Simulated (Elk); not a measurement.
## RbScS2 (R-3m): refractive index against wavelength

The refractive index of RbScS2 (R-3m) along x below the direct gap (2.50 eV on the mesh) is read from one computed spectrum, n = √(Re ε). x, y and z are the Cartesian axes of the input cell.

Cell: a, b, c = 7.869, 7.869, 7.869 Å (primitive vectors), 4 atoms.

Method: Elk 11.2.3 (patched build), PBE, independent particles, k-mesh 10×10×10, Lorentzian half width 0.15 eV.

Launch of the response step: `OMP_NUM_THREADS=4 elk`. The run took 71 s, its band step included, on 4 threads of Arm Neoverse V2 (shared host).

```
wavelength (nm)  photon energy E (eV)       n
           3000                 0.413  2.5536
           2000                 0.620  2.5668
           1550                 0.800  2.5833
           1310                 0.946  2.6005
           1064                 1.165  2.6336
            850                 1.459  2.6958
            700                 1.771       ?
```

In the single-oscillator model n² − 1 = E₀E_d/(E₀² − E²), so 1/(n² − 1) = E₀/E_d − E²/(E₀E_d) is linear in E².

Working, on the rows shown:

| x = E² (eV²) | y = 1/(n² − 1) |
| --- | --- |
| 0.170801 | 0.181131 |
| 0.384302 | 0.17894 |
| 0.639837 | 0.17626 |
| 0.895757 | 0.173533 |
| 1.35784 | 0.168468 |
| 2.12762 | 0.159557 |

Means: x̄ = 0.92936, ȳ = 0.17298. Σ(x − x̄)(y − ȳ) = -0.02842, Σ(x − x̄)² = 2.577. Slope = -0.02842 / 2.577 = -0.01103; intercept = ȳ − slope · x̄ = 0.18323. Turned back into n, the line misses the rows shown by at most 0.0015.

Task: Predict the last column of the withheld row from the fit.

Result: At x = 3.1372 the line gives y = 0.14863, that is 2.7799. The run gave 2.7949, so the extrapolation is off by 0.015, 6 % of the range in the table. Beyond its data the fit drifts from the curve.

Refitted with all rows, the slope is -0.01154 and the intercept 0.18361. These give E₀ = √(intercept/−slope) = 3.99 eV and E_d = E₀/intercept = 21.7 eV; E₀ is 1.6 times the direct gap. The electronic limit at long wavelengths, without lattice vibrations, is n = √(1 + 1/intercept) = 2.539. Excitons are left out and so are local fields; PBE gaps are as a rule too small. The values come from a sum over the points of one k-mesh and carry its error, which grows as the direct gap shrinks. Spin-orbit coupling is left out.

[Logs are printed without paths, hosts, clocks, repeated set-up lines and the standing remarks that a program may print on its own settings, such as how far it seeks lower states.]
